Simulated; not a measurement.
# hypothetical GdV2Sn2: which magnetic order is lowest, part 2 of 2

Aim: find out whether hypothetical GdV2Sn2 carries moments, and which collinear order costs least.

Plane-wave spin-polarised DFT; first run at PBE with U = 4.8 eV on Gd f; each input names its own settings.

So far. Step 4 (Order 1, typed as ferro +): The run ends ferromagnetic, with moments up to 7.16 μB.

## (5) Order 2, typed as antiferro q=(0,1/2,0) +−

Level of this step: PBE with U = 4.8 eV on Gd f; plane-wave spin-polarised DFT, collinear, default PAW files, self-consistent single point.

Wavevectors q are in fractions of the reciprocal vectors of the first cell as typed.

Opposed moments come next; the k mesh has the same density, so that energies compare.

The cell is doubled to 10 atoms to hold this order.

Input file input.yaml:

```yaml
crystal:
  lattice:
    - [-2.03500546, 2.03500546, 6.42898593]
    - [4.07001092, -4.07001092, 12.85797186]
    - [2.03500546, 2.03500546, -6.42898593]
  atoms:
    - { symbol: Gd, position: [0.0, 0.0, 0.0], spin: 7.0 }
    - { symbol: Gd, position: [0.0, 0.5, 0.0], spin: -7.0 }
    - { symbol: V, position: [0.25, 0.375, 0.5] }
    - { symbol: V, position: [0.25, 0.875, 0.5] }
    - { symbol: V, position: [0.75, 0.125, 0.5] }
    - { symbol: V, position: [0.75, 0.625, 0.5] }
    - { symbol: Sn, position: [0.61204083, 0.306020415, 0.0] }
    - { symbol: Sn, position: [0.61204083, 0.806020415, 0.0] }
    - { symbol: Sn, position: [0.38795917, 0.193979585, 0.0] }
    - { symbol: Sn, position: [0.38795917, 0.693979585, 0.0] }
magnetization:
  spin_polarized: true
kpoints:
  mp_grid: { grid: [12, 6, 12] }
hamiltonian:
  xc: pbe
  hubbard: { sites: [{ species: Gd, l: f, u_eff: 4.8 }] }
scf:
  occupations: { method: fermi_dirac, width: 0.05 }
  lower_state_search: "off"
checkpoint:
  write: ground.run
  compress: false
  write_wavefunctions: false
  write_every: 100000
```

Launch:

```console
dft run input.yaml --threads 2 --pin off --max-ram 5120MiB --backend cpu --events-out ev --progress --plain --runs-dir out
```

Numbers of over 12 decimals in the logs are rounded to 6 here.

The log of the run:

```text
basis.fft_grid_basis auto: the FFT boxes are laid along the combinations [[1, 0, 1], [0, 1, 2], [0, 0, 1]] of the cell's own vectors, 4.070, 8.140 and 7.044 Å long. The dense box has 30×60×48 points. Along the cell's own vectors, as sized, it would have 48×96×48, 2.56 times as many. Of the 4 symmetry operations that the crystal satisfies within crystal.symmetry.tolerance (time reversal apart; of a slab, those that ke [...]
Gd: projections on atomic orbitals take those of the free atom [Kr 4d10] 4f7 5s2 5p6 5d1 6s2, of charge +0.00 (hamiltonian.pseudopotentials.projection_atoms); the dataset's partial waves leave at most 2.5e-4 of an orbital's norm unspanned inside its sphere
V: projections on atomic orbitals take those of the free atom [Ne] 3s2 3p6 3d3 4s2, of charge +0.00 (hamiltonian.pseudopotentials.projection_atoms); the dataset's partial waves leave at most 5.8e-7 of an orbital's norm unspanned inside its sphere
Sn: projections on atomic orbitals take those of the free atom [Kr] 4d10 5s2 5p2, of charge +0.00 (hamiltonian.pseudopotentials.projection_atoms); the dataset's partial waves leave at most 5.0e-6 of an orbital's norm unspanned inside its sphere
Engine: dft, aarch64-unknown-linux-gnu
Pseudopotentials: kind: paw
Pseudopotential: Gd, paw, valence charge 18, recommended cutoff 420 eV (normal), Gd.paw
Pseudopotential: V, paw, valence charge 13, recommended cutoff 420 eV (normal), V.paw
Pseudopotential: Sn, paw, valence charge 14, recommended cutoff 420 eV (normal), Sn.paw
Functional definition: PBE
  parameter kappa = 0.804
  parameter beta = 0.066725
  exchange = pbe_x(kappa = kappa, mu = beta*pi^2/3)
  correlation = pbe_c(beta = beta)
Error: memory limit exceeded: the `scf loop` phase needs 5.35 GiB against the run's memory maximum of 5.00 GiB; largest carriers: wavefunctions 2.85 GiB, hubbard atomic tables 1.65 GiB, unmodelled-tail allowance 0.30 GiB, non-local projections 0.23 GiB, ion tables 0.09 GiB; non-local projections is the array of inner products of the pseudopotential's projectors with the orbitals, which an SCF loop keeps beside the or [...]
with nothing else changed it takes a maximum of at least 5.35 GiB, with nothing to spare, and 5.89 GiB leaves up to a tenth: --max-ram 5.89GiB where that set the maximum, else more of the term that did, and with no share typed, where 5.89 GiB is over 0.88 of the host's memory or its container's limit, a share of 0.88 or more that holds the maximum too (--max-ram-frac F), where one does; The budget is ten elevenths of [...]
```

Wall time 13 s (2 threads of Arm Neoverse V1, shared host); peak memory 2 GiB.

The run ended with an error.

The program's message: “Error: memory limit exceeded: the `scf loop` phase needs 5.35 GiB against the run's memory maximum of 5.00 GiB; largest carriers: wavefunctions 2.85 GiB, hubbard atomic tables 1.65 GiB, unmodelled-tai …”

The program's reason: memory limit exceeded: the `scf loop` phase needs 5.35 GiB against the run's memory maximum of 5.00 GiB.

## (6) Start 3: antiferro q=(0,0,1/2) +−

A self-consistent run from these starting moments shows which magnetic state they lead to.

The cell is doubled to 10 atoms to hold this order.

input.yaml, the sections that differ from step 5:

```yaml
crystal:
  lattice:
    - [-2.03500546, 2.03500546, 6.42898593]
    - [2.03500546, -2.03500546, 6.42898593]
    - [4.07001092, 4.07001092, -12.85797186]
  atoms:
    - { symbol: Gd, position: [0.0, 0.0, 0.0], spin: 7.0 }
    - { symbol: Gd, position: [0.0, 0.0, 0.5], spin: -7.0 }
    - { symbol: V, position: [0.25, 0.75, 0.25] }
    - { symbol: V, position: [0.25, 0.75, 0.75] }
    - { symbol: V, position: [0.75, 0.25, 0.25] }
    - { symbol: V, position: [0.75, 0.25, 0.75] }
    - { symbol: Sn, position: [0.61204083, 0.61204083, 0.0] }
    - { symbol: Sn, position: [0.61204083, 0.61204083, 0.5] }
    - { symbol: Sn, position: [0.38795917, 0.38795917, 0.0] }
    - { symbol: Sn, position: [0.38795917, 0.38795917, 0.5] }
kpoints:
  mp_grid: { grid: [12, 12, 6] }
# magnetization, hamiltonian, scf, checkpoint: as in step 5
```

The log of the run:

```text
[...]
Crystal: 10 atoms, lattice volume = 212.992 Å³
Basis set: ecut = 420 eV, 4211 PW (Γ), FFT grids on a1+a2+a3, a2, −a1+a2
Bands: 95, of which v1, the nominal top of the filled ones, is band 72 counted from 1 (71 counted from 0)
Symmetry: 8 space group operations
[...]
k-points: 154 of 864
[...]
Starting moments: Σ|m| = 14 μB on 2 of 10 sites
[...]
Free energy (F): -54412.169833 eV
[...]
Internal energy: -54412.126914 eV  (E = F + TS)
E sigma→0 (E₀):  -54412.148373 eV
Entropy (-TS):   -0.042919 eV (-4.292 meV/atom)
Fermi energy:    13.610856 eV
[...]
Occupation matrices written to <dir>
[key lines of the parts left out:]
SCF converged after 14 iterations
Magnetization: 0.0000 μB (72.0000 up, 72.0000 down)
```

Elapsed: 3.7 min, on 2 threads; peak memory 4 GiB; 7.3 min of CPU time.

Site moment by atom:

| atom | site moment (μB) |
| --- | --- |
| Gd1 | 7.12 |
| Gd2 | -7.12 |
| V3 | 0.00 |
| V4 | 0.00 |
| V5 | 0.00 |
| V6 | 0.00 |
| Sn7 | 0.00 |
| Sn8 | 0.00 |
| Sn9 | 0.00 |
| Sn10 | 0.00 |

The run ends antiferromagnetic, with moments up to 7.12 μB, 2.45 meV an atom above the first run in free energy.

## (7) Ranking

Lowest of the starts tried; no proof of the ground state. Ranking, by row:

| typed order | final state | order kept | energy over the lowest (meV an atom) | energy (meV a magnetic atom) | largest moment (μB) | net moment (μB a cell) | atoms |
| --- | --- | --- | --- | --- | --- | --- | --- |
| ferro + | ferromagnetic | yes | 0 | 0 | 7.164 | 7.097 | 5 |
| antiferro q=(0,0,1/2) +- | antiferromagnetic | yes | 2.445 | 12.23 | 7.121 | 0 | 10 |

## (8) Outcome

```json
{"lowest state found": "ferromagnetic (typed ferro +)", "largest site moment in that state": "7.16 μB", "net moment a cell in that state": "7.1 μB", "next state": "antiferromagnetic, 12.2 meV a magnetic atom higher"}
```

Of the runs that finished, the ferromagnetic state from the start «ferro +» lies lowest, with moments up to 7.16 μB, 12 meV a magnetic atom below the next, an antiferromagnetic state. The moments on Gd change by no more than 1 % between the orders, so they keep their size. Not in the ranking, since the run did not finish: «antiferro q=(0,1/2,0) +−». Over both relaxations the volume changed by +8.1 %. The shortest Gd–Gd distance went from 4.39 to 4.07 Å.

**Limits.** Only free energies at a smearing of 0.05 eV are compared; with states at the Fermi level the differences shift at zero width. Only the starts of this study were tried, which is no proof of the ground state: further patterns and wavevectors are not in the ranking. The program's own search for lower states was off in the run that this rests on. The 4f shell is half filled, so it carries no orbital moment to first order.

[Logs and program files are shortened in this print: banners, set-up blocks, solver, clock and traceback lines can be left out without a mark of their own.]

[Logs are printed without paths, hosts, clocks, repeated set-up lines and the standing remarks that a program may print on its own settings, such as how far it seeks lower states.]

[Hosts, paths, dates, database ids (printed as entryN), source tags and the programs' standing remarks are cut or masked in the printed files.]

[Where a cell is said to come from a database of computed structures, the database is the Materials Project.]
